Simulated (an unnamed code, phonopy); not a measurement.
# GaSb: zero-point energy against volume, fitted and tested on a withheld row

The database entry behind the starting cell differs from later determinations by our own check (about 0.4 % long), so it need not match the best structure at ambient conditions.

System: GaSb, 1 Ga and 1 Sb in the cell, space group F-43m. From the study “Grüneisen parameters and expansion of GaSb (F-43m)”.

Method: DFT LDA, scalar-relativistic, plane waves, PAW (unnamed code). Settings shared by all rows: cutoff 420 eV. The gap is near zero in part of this series and the runs use smearing, so partly filled states at the band edge can make or hide a soft mode on these k-meshes; denser meshes were not tried.

Results; the value marked ? is withheld:

```csv
volume (Å³/atom),zero-point energy (meV/atom)
26.831,28.150
27.245,27.662
27.66,27.181
28.075,?
28.49,26.241
29.043,25.641
```

**Question.** Fit the rows given and predict the zero-point energy at volume = 28.075 Å³/atom.

**Law.** The zero-point energy is half the sum of ħω, so with a mean Grüneisen parameter its logarithm is a straight line in u = ln(V/28.075). In symbols, ln E_zp = c0 + c1 u, with zero-point energy in meV/atom.

**Fit.** Least squares on 5 rows: the means are -0.0083302 for u and 3.29432 for ln E_zp; the sums about the means are Sxx = 0.00419383 and Sxy = -0.00494791. So c1 = Sxy/Sxx = -1.17981 and c0 = 3.29432 − c1 × (-0.0083302) = 3.28449.

```csv
volume (Å³/atom),u,ln E_zp,computed,fit,computed − fit
26.831,-0.045322,3.3375,28.150,28.1617,-0.0117
27.245,-0.030009,3.3201,27.662,27.6574,0.0046
27.66,-0.014892,3.3025,27.181,27.1685,0.0125
28.49,0.014674,3.2673,26.241,26.2372,0.0038
29.043,0.033898,3.2442,25.641,25.6488,-0.0078
```

The slope gives a mean γ = −c1 = 1.18, weighted by frequency.

**Prediction.** At volume = 28.075 Å³/atom, u = 0, the fit gives ln E_zp = 3.2845, so the law predicts 26.6954 meV/atom. The computed value is 26.704 meV/atom, 0.0086 above the prediction (under 0.1 % of it). The row lies between fitted rows, so this is an interpolation.

Measured cost of this study's runs, whether or not they are used above (unnamed code, LDA, GaSb, 2 atoms, cutoff 420 eV), all on 4 threads of Arm Neoverse V2, shared host:

| run | k-mesh | q-mesh | runs | wall time |
| --- | --- | --- | --- | --- |
| SCF | 6×6×6 | – | 1 | 0.96 s |
| cell relaxation | 12×12×12 | – | 2 | 6.2 to 6.3 s each |
| DFPT phonons | 12×12×12 | 4×4×4 | 6 | 5.1 to 5.6 min each |
| SCF | 12×12×12 | – | 5 | 1.3 to 2.4 s each |

[Logs are printed without paths, hosts, clocks, repeated set-up lines and the standing remarks that a program may print on its own settings, such as how far it seeks lower states.]

[Hosts, paths, dates, database ids (printed as entryN), source tags and the programs' standing remarks are cut or masked in the printed files.]

[A step with changed settings may run another functional than the one named; its input shows which.]
